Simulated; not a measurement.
# Phonons of SnO (Romarchite, P4/nmm) against volume, part 3 of 3

Wanted: Grüneisen parameters and pressure coefficients of the modes of SnO (Romarchite, P4/nmm).

DFT PBEsol+D3(BJ), scalar-relativistic, plane waves, PAW; PAW set soft_1.

So far, highest optical mode at the zone centre (no LO-TO term) (cm⁻¹): step 4 (modes at rest) 478; step 6 (volume ratio 1.06) 458.

## 8. Zone-centre modes of the member: 0.9 times the volume at rest

The zone-centre modes follow for 0.9 times the volume at rest.

input.yaml

```yaml
crystal:
  lattice:
    - [3.6853427466, 0.0, 0.0]
    - [0.0, 3.6853427466, 0.0]
    - [0.0, 0.0, 4.2927171506]
  atoms:
    - { symbol: O, position: [0.0, 0.0, 0.0] }
    - { symbol: O, position: [0.5, 0.5, 0.0] }
    - { symbol: Sn, position: [0.5, 0.0, 0.2709122506] }
    - { symbol: Sn, position: [0.0, 0.5, 0.7290877494] }
kpoints:
  mp_grid: { grid: [12, 12, 12] }
hamiltonian:
  xc: pbesol
  dispersion: d3bj
  pseudopotentials: { kind: paw, paw: { folder: soft_1 }, xc_functional: pbe }
scf:
  occupations: { method: methfessel_paxton, width: 0.2 }
output:
  eigenvalues: true
phonons:
  method: dfpt
```

The run is started by

```bash
dft run input.yaml --threads 4 --pin off --max-ram 16384MiB --backend cpu --events-out ev --progress --plain --runs-dir out
```

Numbers of over 12 decimals in the logs are rounded to 6 here.

What it wrote:

```text
[...]
Crystal: 4 atoms, lattice volume = 58.303 Å³
Basis set: ecut = 420 eV, 1159 PW (Γ), exchange–correlation on 60×60×60 points (8 copies of the dense FFT grid, shifted against one another)
Bands: 24, of which v1, the nominal top of the filled ones, is band 20 counted from 1 (19 counted from 0)
Symmetry: 16 space group operations
k-points: 343 of 1728 (irreducible under 4 space group operations, time reversal used)
[...]
k-point 1: bands = [... 16 lower, 8.9477, 9.4139, 9.4139, 13.0089, 15.7088, 16.6362, 16.6362, 18.7759]
  k-point 2: bands = [... 16 lower, 8.9171, 9.4121, 9.4121, 12.9968, 15.2485, 16.1175, 16.1175, 18.2004]
  k-point 342: bands = [... 16 lower, 9.2599, 9.2599, 10.1186, 10.1186, 14.8112, 14.8112, 18.2493, 18.2493]
[...]
ASR residual: 1.629e-5 → 0.000e0 eV/Å²; symmetrization residual: 3.518e-6 eV/Å²
[...]
ASR residual per site (eV/Å²): 1.63e-5 1.63e-5 1.42e-5 1.42e-5
[...]
[key lines of the parts left out:]
SCF converged after 13 iterations
Free energy (F): -13022.360096 eV
Fermi energy:    12.831350 eV
```

Wall time 1.9 min (4 threads of Arm Neoverse N1, shared host); peak memory 1.8 GiB; 7.4 min of CPU time.

This step gave:

- sum-rule residual before enforcement: 1.63e-5 eV/Å²
- highest optical mode at the zone centre (no LO-TO term): 523.6 cm⁻¹
- lowest optical zone-centre mode: 135.6 cm⁻¹

Patterns of degenerate modes are one choice out of their space. Modes at Γ, with each element's share of the kinetic energy:

| mode | frequency (cm⁻¹) | symmetry | O % | Sn % |
| --- | --- | --- | --- | --- |
| 1 | 0.0 | acoustic | 12 | 88 |
| 2 | 0.0 | acoustic | 12 | 88 |
| 3 | 0.0 | acoustic | 12 | 88 |
| 4 | 135.6 | Eg | 1 | 99 |
| 5 | 135.6 | Eg | 1 | 99 |
| 6 | 226.6 | A1g | 0 | 100 |
| 7 | 316.7 | Eu | 88 | 12 |
| 8 | 316.7 | Eu | 88 | 12 |
| 9 | 374.7 | A2u | 88 | 12 |
| 10 | 387.2 | B1g | 100 | 0 |
| 11 | 523.6 | Eg | 99 | 1 |
| 12 | 523.6 | Eg | 99 | 1 |

Displacements in mode 4 (135.6 cm⁻¹), the largest set to 1:
```
O1   0.00  0.26  0.00
O2   0.00 -0.26  0.00
Sn3 -0.01 -1.00  0.00
Sn4  0.01  1.00  0.00
```

Displacements in mode 12 (523.6 cm⁻¹), the largest set to 1:
```
O1   0.00 -1.00  0.00
O2   0.00  1.00  0.00
Sn3  0.00 -0.03  0.00
Sn4  0.00  0.03  0.00
```

The lowest optical mode is real, 136 cm⁻¹, and the highest lies at 523.6 cm⁻¹.

Between step 4 and this run (volume ratio 0.9) the value for the highest optical mode at the zone centre (no LO-TO term) moves from 478 cm⁻¹ to 524 cm⁻¹ (+10 %).

## 9. The series together

The members are set side by side, also those not shown above.

Each row is one cell with its response, relaxed at fixed volume as far as symmetry leaves anything free; energies are extrapolated to zero smearing, and E0 is that at rest; shape and atoms are relaxed in each cell where symmetry leaves them free; all runs use 12×12×12 k points and Methfessel-Paxton smearing of 0.2 eV. State of the crystal along the series:

| volume ratio | V (Å³/atom) | pressure (GPa) | E - E0 (meV/atom) | first cell vector (Å) | third cell vector (Å) |
| --- | --- | --- | --- | --- | --- |
| 0.9 | 14.58 | 7.137 | 30.94 | 3.685 | 4.293 |
| 0.92 | 14.9 | 5.221 | 18.48 | 3.704 | 4.343 |
| 0.94 | 15.22 | 3.554 | 9.632 | 3.721 | 4.397 |
| 0.96 | 15.55 | 2.128 | 3.956 | 3.738 | 4.451 |
| 0.98 | 15.87 | 0.9552 | 0.9264 | 3.754 | 4.506 |
| 0.99 | 16.03 | 0.4494 | 0.2268 | 3.761 | 4.533 |
| 1 | 16.2 | -0.006547 | 0 | 3.769 | 4.561 |
| 1.02 | 16.52 | -0.8062 | 0.7824 | 3.782 | 4.619 |
| 1.04 | 16.84 | -1.496 | 3.058 | 3.794 | 4.68 |
| 1.06 | 17.17 | -2.087 | 6.658 | 3.804 | 4.746 |

Each mode is tracked from rest by its pattern, and modes that stay within 0.3 cm⁻¹ of each other stand once; shape and atoms are relaxed in each cell where symmetry leaves them free; all runs use 12×12×12 k points and Methfessel-Paxton smearing of 0.2 eV. Optical modes along the series:

| V (Å³/atom) | mode 4 Eg (cm⁻¹) | mode 6 A1g (cm⁻¹) | mode 7 Eu (cm⁻¹) | mode 9 B1g (cm⁻¹) | mode 10 A2u (cm⁻¹) | mode 11 Eg (cm⁻¹) |
| --- | --- | --- | --- | --- | --- | --- |
| 14.58 | 135.6 | 226.6 | 316.7 | 387.2 | 374.7 | 523.6 |
| 14.9 | 131.5 | 223.3 | 308.6 | 380.1 | 370.3 | 513.1 |
| 15.22 | 127.8 | 220.5 | 301.1 | 373.3 | 366.8 | 503.5 |
| 15.55 | 124 | 216 | 294 | 367.2 | 364.1 | 494.4 |
| 15.87 | 120.7 | 210.8 | 287.2 | 362 | 362.5 | 485.8 |
| 16.03 | 119.3 | 208.8 | 283.9 | 359.8 | 362 | 481.6 |
| 16.2 | 118 | 207.4 | 280.9 | 357.7 | 361.7 | 477.7 |
| 16.52 | 116 | 206.3 | 275.1 | 353.7 | 361.8 | 470.4 |
| 16.84 | 114.3 | 206.5 | 270.1 | 349.9 | 362.5 | 463.8 |
| 17.17 | 112.7 | 206.6 | 265.7 | 346.3 | 363.6 | 457.7 |

From cubic fits (parabolas where under five rows exist) of ln ω and P against ln V through the rows within about 4 % of rest: γ = −d ln ω / d ln V and dω/dP = γ ω / B. Slopes at rest:

| mode | fitted frequency at rest (cm⁻¹) | Grüneisen parameter γ | dω/dP (cm⁻¹/GPa) |
| --- | --- | --- | --- |
| mode 4 Eg | 118.1 | 0.96 | 2.61 |
| mode 6 A1g | 207.5 | 0.52 | 2.49 |
| mode 7 Eu | 280.9 | 1.08 | 6.94 |
| mode 9 B1g | 357.7 | 0.57 | 4.71 |
| mode 10 A2u | 361.7 | 0.04 | 0.31 |
| mode 11 Eg | 477.7 | 0.81 | 8.84 |

## 10. Outcome

- members: 10
- highest optical mode at the zone centre (no LO-TO term), at rest: 477.7 cm⁻¹
- bulk modulus at rest: 43.6 GPa
- mode 7 Eu, γ: 1.08
- mode 9 B1g, γ: 0.57
- mode 10 A2u, γ: 0.04
- mode 11 Eg, γ: 0.81

**Reading.** The series spans -2.1 to 7.1 GPa, and the slope at rest gives a bulk modulus of 44 GPa. Among the modes in the table of slopes γ runs from 0.04 (mode 10 A2u) to 1.08 (mode 7 Eu). One k mesh and one cutoff serve the ground states and modes of all volumes. These are harmonic frequencies at zero temperature: anharmonic shifts, linewidths and thermal expansion are left out. Spin-orbit coupling is left out, which can matter for the heavy elements here. With no gap, or one that is small against the smearing, the frequencies hang on the k mesh and the smearing, most of all near Kohn anomalies. A semilocal functional can close a gap that the real compound would have, so the metallic treatment may be an artefact of the level. In the phonons the program holds the C6 weights of the dispersion term fixed, leaving out their change with coordination. The PAW files were made for PBE; the program adapts parts of them to the functional of the run, but their partial waves stay those of PBE, an approximation that was not tested in this session. Only the zone centre was solved, so an instability at another wavevector cannot show here.

[Logs are printed without paths, hosts, clocks, repeated set-up lines and the standing remarks that a program may print on its own settings, such as how far it seeks lower states.]

[Hosts, paths, dates, database ids (printed as entryN), source tags and the programs' standing remarks are cut or masked in the printed files.]
